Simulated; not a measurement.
# Charge state +1 of Li_i (4-fold void) in Li3As (P6_3/mmc), part 2 of 2

One charge state (+1) of a self-interstitial in Li3As (P6_3/mmc), run in a cell of 72 host atoms with 1 Li put in.

Plane-wave PAW DFT, PBEsol; relaxation and single points of a defect supercell at fixed charge in a uniform background.

So far: The structure; Relaxing the atoms, PBEsol.

## Step 3: Single point on the relaxed structure

Level of this step: plane-wave PAW DFT, PBEsol; single point of a charged defect supercell on the structure relaxed with PBEsol.

This run also reports how far each state near the gap is spread.

The input, qp1.point/input.yaml:

```yaml
crystal:
  checkpoint: "../qp1.relax.run"
  host: checkpoint
total_charge: 1
basis:
  ecutwfc: 420
  xc_grid: 2
hamiltonian:
  xc: pbesol
kpoints:
  mp_grid: { grid: [1, 1, 1], shift: [0.25, 0.25, 0.25] }
scf:
  occupations: { method: fixed }
  max_iter: 60
output:
  forces: true
  eigenvalues: true
  charged_corrections:
    epsilon: [7.53, 7.53, 7.64]
    static_epsilon: [12.05, 12.05, 12.19]
    defect_position: [0.777778, 0.74798, 0.917608]
  eigenstates: { localisation: true }
  populations: true
  band_densities: [{ bands: [v1, v1] }, { bands: [c1, c1] }]
  write_density: true
  write_potential: true
  volumetric_format: npy
checkpoint:
  read: "../qp1.relax.run"
  write: "../qp1.point.run"
  compress: false
  write_wavefunctions: false
  write_every: 100000
```

On the command line:

```console
$ dft run input.yaml --threads 4 --pin off --max-ram 6594MiB --backend cpu --events-out ev --progress --plain --runs-dir out
```

Numbers of over 12 decimals in the logs are rounded to 6 here.

Output:

```text
[...]
crystal.checkpoint: the structure is that of <dir>, a `relax` run, at its step 9: its result, under pbesol at a charge of 1 e; 73 atoms read, 0 with a starting moment; crystal.structure_sha256 for this input is
[...]
Crystal: 73 atoms, lattice volume = 1128.987 Å³
Basis set: ecut = 420 eV, 22093 PW (Γ), exchange–correlation on 180×180×108 points (8 copies of the dense FFT grid, shifted against one another)
Bands: 290, of which v1, the nominal top of the filled ones, is band 217 counted from 1 (216 counted from 0)
Symmetry: 1 space group operations
[...]
k-points: 1
[...]
Stability of the state it starts from, as read at its close in the unpolarized treatment: not read negative (Ritz values of 1 − χ₀K, real part plus size of imaginary part, from 1.1 to 1.4, by its mixing steps under no symmetry)
[...]
SCF iter   1: F=—  HF=-97856.405056 eV  |F-HF|=—  |Δ(HF+E_count)|=         —  Δρ=1.37e-6  dr2=4.82e-8  ethr=3.50e-11  ⟨swp⟩=3.0  Hψ=694  notcnv=0
[...]
SCF iter   2: F=-97856.405056 eV  HF=-97856.405056 eV  |F-HF|=3.70e-9  |Δ(HF+E_count)|=  4.22e-10  Δρ=7.75e-7  dr2=6.49e-9  ethr=1.11e-11  ⟨swp⟩=6.0  Hψ=1195  notcnv=0
SCF 1 converged in 2 iterations: F = -97856.405056 eV  dr2 = 6.49e-9
[...]
SCF converged after 2 iterations
Free energy (F): -97856.405056 eV
[...]
Internal energy: -97856.405056 eV  (E = F + TS)
E sigma→0 (E₀):  -97856.405056 eV
Fermi energy:    4.165094 eV
[...]
--- Forces (eV/Å), atoms counted from 1 ---
  atom   1  Li     0.00248548    -0.00354799    -0.00016257
  atom   2  Li     0.00141097     0.00605016    -0.00005060
  [... 45 atoms left out ...]
  atom  48  As     0.00710633     0.00183448     0.00097444
  [... 13 atoms left out ...]
  atom  62  Li     0.00181566     0.00068944    -0.00143886
  [... 2 atoms left out ...]
  atom  65  Li    -0.00214805    -0.00312528    -0.00366504
  atom  66  Li     0.00207073    -0.00035850     0.00026628
  atom  67  Li    -0.00052992     0.00161801     0.00111592
  atom  68  Li     0.00121998     0.00077499     0.00134049
  [... 1 atom left out ...]
  atom  70  Li    -0.00131258    -0.00066786    -0.00114573
  atom  71  As     0.00563338    -0.00490532    -0.00035174
  atom  72  As    -0.00357299    -0.00935679    -0.00086698
  atom  73  Li    -0.00147010    -0.00280844    -0.00467993
  max |Σ_I F_I| component: 5.62e-6 eV/Å
[...]
F Makov-Payne    = n/a  (the rows are of the electrons' constant alone; dft place-levels tells what screens the charge)
[...]
--- Band table (eV) ---
[...]
--- Löwdin populations: 73 sites ---
  site symbol       q [e]
     0     Li      2.4096
     1     Li      2.4107
  [... 45 atoms left out ...]
    47     As     16.4990
  [... 13 atoms left out ...]
    61     Li      2.4032
  [... 2 atoms left out ...]
    64     Li      2.4202
    65     Li      2.4181
    66     Li      2.4079
    67     Li      2.4057
  [... 1 atom left out ...]
    69     Li      2.4042
    70     As     16.4911
    71     As     16.4978
    72     Li      2.4228
  spilling = 0.010275 (of n_electrons = 434.000000)
--- Band densities, each state counted as filled ---
  window                                       electrons  max residual (eV)  cut levels
  bands: [v1, v1]                               2.000000            9.0e-10           0
  bands: [c1, c1]                               2.000000             3.2e-5           0
```

Elapsed: 16 s, on 4 threads of Arm Neoverse V2, shared host; peak memory 1.9 GiB.

From eigenstates.tsv, first k-point; energies on the run's zero. The participation number counts the atoms that a state is spread over, of 73; bands count from 0.

| spin | band | energy (eV) | occupation | participation | largest share on | share |
| --- | --- | --- | --- | --- | --- | --- |
| both | 211 | 3.575 | 2.00 | 38.5 | As47 | 0.05 |
| both | 212 | 3.651 | 2.00 | 45.3 | As31 | 0.04 |
| both | 213 | 3.886 | 2.00 | 38.0 | As63 | 0.06 |
| both | 214 | 3.899 | 2.00 | 37.8 | As40 | 0.05 |
| both | 215 | 3.904 | 2.00 | 37.5 | As72 | 0.05 |
| both | 216 | 4.165 | 2.00 | 40.2 | As40 | 0.04 |
| both | 217 | 5.914 | 0.00 | 55.6 | Li66 | 0.05 |
| both | 218 | 6.062 | 0.00 | 45.6 | Li33 | 0.05 |
| both | 219 | 6.096 | 0.00 | 53.0 | Li18 | 0.04 |
| both | 220 | 6.128 | 0.00 | 59.1 | Li49 | 0.04 |
| both | 221 | 6.485 | 0.00 | 64.7 | Li2 | 0.03 |

Under PBEsol at one point at (¼, ¼, ¼), the highest filled state is spread over 40 of 73 atoms, and the lowest empty one, 1.75 eV above it, is spread over 56 of 73 atoms.

Löwdin populations of the atoms near the centre, and their excess over far atoms of the same element, which can also hold differences between inequivalent host sites (the log counts sites from 0):

| atom | distance from the centre (Å) | electrons | excess |
| --- | --- | --- | --- |
| Li73 | 1.34 | 2.423 | 0.017 |
| As72 | 1.76 | 16.498 | -0.017 |
| Li68 | 1.91 | 2.406 | 0.000 |
| Li70 | 1.93 | 2.404 | -0.002 |
| Li66 | 2.37 | 2.418 | 0.012 |
| Li62 | 2.57 | 2.403 | -0.003 |
| As71 | 3.09 | 16.491 | -0.024 |
| Li65 | 3.23 | 2.420 | 0.014 |

Smooth density of the highest filled band in the ac plane at fractional y = 0.748, through the centre, with atoms of Li and As within 0.45 Å of it.

Ten even steps from '0' (0.00 × 1e-2 Å⁻³) to '9' (2.01 × 1e-2 Å⁻³), each cell a mean:
```
0000000000000000000000000000000000000
0000000000000000000000110000000000010
0000110002210000111001221000011001221
1001121024531000122114642000133114642
1001342127852001244214973100244215974
1001343128952001245204973100245205984
1001232126642001233214753100233114753
0000111013321000111102331000111002332
0000000001110000000000110000000000111
0000000000000000000000000000000000000
0000000000000000000000000000000000000
0000000000000000000000000000000000000
0000000000000000000000000000000000000
0000000000000000000000000000000000000
0010000000000001000000000001000000000
0111000000000011100000000011100000000
0111000000000011100000000011100000000
0011000000000001000000000001000000000
0000000000000000000000000000000000000
0000000000000000000000000000000000000
0000000000000000000000000000000000000
0000000000000000000000000000000000000
```
Columns run along a (13.0 Å), rows up along c (7.7 Å). Atoms in or near the plane, at fractional coordinates: Li at (0.22, 0.08), Li at (0.22, 0.41), As at (0.22, 0.75), Li at (0.55, 0.09), Li at (0.55, 0.42), As at (0.56, 0.75), Li at (0.90, 0.09), Li at (0.90, 0.42), As at (0.88, 0.75).

Smooth density of the lowest empty band in the ac plane at fractional y = 0.748, through the centre, with atoms of Li and As within 0.45 Å of it.

Values in units of 1e-2 Å⁻³, 12 rows by 16 columns, each cell a mean:
```
0.3 0.2 0.1 0.1 0.2 0.3 0.3 0.2 0.0 0.2 0.3 0.2 0.2 0.2 0.4 0.4
0.3 0.1 0.0 0.1 0.3 0.3 0.3 0.2 0.1 0.3 0.4 0.4 0.2 0.2 0.5 0.5
0.1 0.0 0.1 0.1 0.1 0.1 0.1 0.1 0.1 0.2 0.3 0.3 0.3 0.2 0.2 0.1
0.1 0.0 0.2 0.3 0.2 0.1 0.0 0.0 0.1 0.1 0.1 0.1 0.2 0.5 0.3 0.1
0.3 0.1 0.1 0.3 0.3 0.2 0.2 0.1 0.1 0.4 0.7 0.7 0.3 0.2 0.4 0.4
0.3 0.2 0.0 0.1 0.2 0.3 0.3 0.2 0.1 0.6 1.4 1.7 1.0 0.2 0.1 0.4
0.3 0.2 0.1 0.1 0.1 0.2 0.3 0.3 0.1 0.5 1.3 1.8 1.3 0.5 0.1 0.3
0.2 0.1 0.1 0.0 0.0 0.1 0.2 0.2 0.1 0.2 0.6 0.9 0.7 0.3 0.0 0.1
0.0 0.0 0.0 0.0 0.0 0.0 0.1 0.0 0.0 0.0 0.0 0.1 0.1 0.0 0.0 0.0
0.0 0.0 0.0 0.0 0.0 0.0 0.0 0.0 0.0 0.0 0.1 0.2 0.2 0.0 0.0 0.0
0.1 0.1 0.1 0.1 0.1 0.1 0.1 0.1 0.1 0.1 0.2 0.4 0.4 0.2 0.0 0.1
0.2 0.1 0.1 0.1 0.1 0.2 0.2 0.2 0.0 0.1 0.2 0.3 0.4 0.3 0.2 0.2
```
Columns run along a (13.0 Å), rows up along c (7.7 Å). Atoms in or near the plane, at fractional coordinates: Li at (0.22, 0.08), Li at (0.22, 0.41), As at (0.22, 0.75), Li at (0.55, 0.09), Li at (0.55, 0.42), As at (0.56, 0.75), Li at (0.90, 0.09), Li at (0.90, 0.42), As at (0.88, 0.75).

Valence density in the ac plane at fractional y = 0.748, through the centre, with atoms of Li and As within 0.45 Å of it. It is the smooth field of the valence electrons, not physical close to the nuclei.

Ten steps, logarithmic in the rise over the least value, from '0' (0 e/Å³) to '9' (13 e/Å³), each cell a mean:
```
0000000110000000000111000000000111000
0000011111100000001121110000011121100
0000112332110000012333211000112333210
0000124554210000123565321000123565321
0001236886321000124898521000125898421
0001236996321000125898521000125898521
0001135775311000123676421000124676321
0000123443210000112343211000112343211
0000012222100000011222110000011222110
0000001111000000000111000000001111000
0000000110000000000010000000000011000
0000001441000000000341000000000143100
0000002663000000001563000000000265200
0000001441000000000341000000000143100
0000000110000010000000000111000000000
1111000000001111000000001111100000000
1111000000001111000000001111100000000
1110000000000111000000001111000000000
0000001231000000000231000010000132000
0000002562000000001563000000000255100
0000002552000000001452000000000244100
0000000110000000000110000000000011000
```
Columns run along a (13.0 Å), rows up along c (7.7 Å). Atoms in or near the plane, at fractional coordinates: Li at (0.22, 0.08), Li at (0.22, 0.41), As at (0.22, 0.75), Li at (0.55, 0.09), Li at (0.55, 0.42), As at (0.56, 0.75), Li at (0.90, 0.09), Li at (0.90, 0.42), As at (0.88, 0.75).

From the caveats of place-levels on the PBEsol run of this state at one point at (¼, ¼, ¼), each cut to its opening words:

- charge +1: how wide its charge is, is not read beside other atoms or cores, and a band state would take no correction
- charge +1: its displacements don't fall off away from the defect: farther atoms stand 0.035 Å off the host's places

## Step 4: Results

| Quantity | Value |
| --- | --- |
| charge | +1 |
| total moment | none, the run has no spin polarisation |
| energy gained in the first finished relaxation of this state as set up | 4.09 eV, from the start as set up |
| largest displacement from the places given at the start | 1.34 Å |
| neighbours of Li73 | Li 2.42, Li 2.53, Li 2.64, Li 2.65, Li 2.65, Li 2.72, Li 2.72, Li 2.73 Å |
| correction by place-levels, image charge and alignment (PBEsol) | 0.19 eV |
| highest filled state at the first k-point | spread over 40 of 73 atoms |
| lowest empty state at the first k-point | 1.75 eV above it, spread over 56 of 73 atoms |

At charge +1 the cell relaxes by 4.09 eV from its start (a figure that depends in part on that start) in its first finished relaxation; after the last one (PBEsol) atoms stand up to 1.34 Å from the places given at the start; at the first k-point the highest filled state is spread over 40 of 73 atoms and the lowest empty one lies 1.75 eV above it. place-levels (PBEsol) holds charge +1 at 0 μB, and puts (+1/0) at 0.63 eV (with band filling) above the valence top, with a gap of 0.56 eV. The energy fell by 4.090 eV from the randomly displaced start; against the sites as typed, Li73 ends farthest off, by 1.34 Å, once the mean shift is taken out. Li73 ends 1.34 Å from where it was put, so the defect's name tells the start alone. What this leaves open: one k-point off the zone centre stands for the whole zone; the images are only 7.7 Å apart; PBEsol makes the gap too small and tends to spread out bound carriers.

[Logs are printed without paths, hosts, clocks, repeated set-up lines and the standing remarks that a program may print on its own settings, such as how far it seeks lower states.]

[Hosts, paths, dates, database ids (printed as entryN), source tags and the programs' standing remarks are cut or masked in the printed files.]

[A defect's name tells the site on which it was built; relaxed atoms can leave that site.]

[For some hosts the program warned that the k-mesh of the response run may be too coarse for force constants and the static dielectric constant; such warnings are not shown here.]
